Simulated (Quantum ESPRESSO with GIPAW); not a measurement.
# From 13C NMR to local structure in Al4C3

A crystal of composition Al4C3 (one database entry, not always the ambient form) has the 13C spectrum and parameters below, calculated by GIPAW (PBEsol; shifts against TMS, scatter of the reference line 0.8 ppm; spans on the shift scale).

Simulated spectrum: 13C MAS at 10 kHz, 11.7 T (125.3 MHz), lines broadened by 0.8 ppm; rigid lattice, with dipolar and J couplings left out. Lines over 1.5 % of the strongest (ppm: area): 59.7: 0.49, 43.9: 1.00.

```
line  δ_iso (ppm)  relative area  span (ppm)  skew
   A         59.7              1        36.6  1.00
   B         43.9              2         1.8  1.00
```

Q: What surrounds each C site, and how symmetric is it?

A and B: skew ±1 point to an axis of order three or more. The areas settle A and B, whose multiplicities are unique. The bonded neighbours set the region: A with Al6; B with Al5. The structure behind these values (space group R-3m; other structures could give like values):

```
line  surroundings  neighbours     bonds (Å)  site symmetry
   A          CAl6           6         2.164            -3m
   B          CAl5           5  1.92 to 2.17             3m
```

Measured cost of this study's runs, whether or not they are used above (PBEsol, Al4C3, 7 atoms, k-mesh 10×10×10, cutoff 55 Ry), all on 4 MPI ranks of Arm Neoverse V1, shared host:

| program | run | wall time |
| --- | --- | --- |
| Quantum ESPRESSO's pw.x | SCF | 7.1 min |
| Quantum ESPRESSO's gipaw.x | NMR shieldings | 53 min |

Each time is that of one step. Some steps read the files of earlier runs, which need not all be listed here.

[Banner, clock, file and message-heading lines were taken out of the pw.x and gipaw.x logs.]

[Logs are printed without paths, hosts, clocks, repeated set-up lines and the standing remarks that a program may print on its own settings, such as how far it seeks lower states.]

[Hosts, paths, dates, database ids (printed as entryN), source tags and the programs' standing remarks are cut or masked in the printed files.]

[This study's Quantum ESPRESSO runs used a patched development version (8.0dev).]
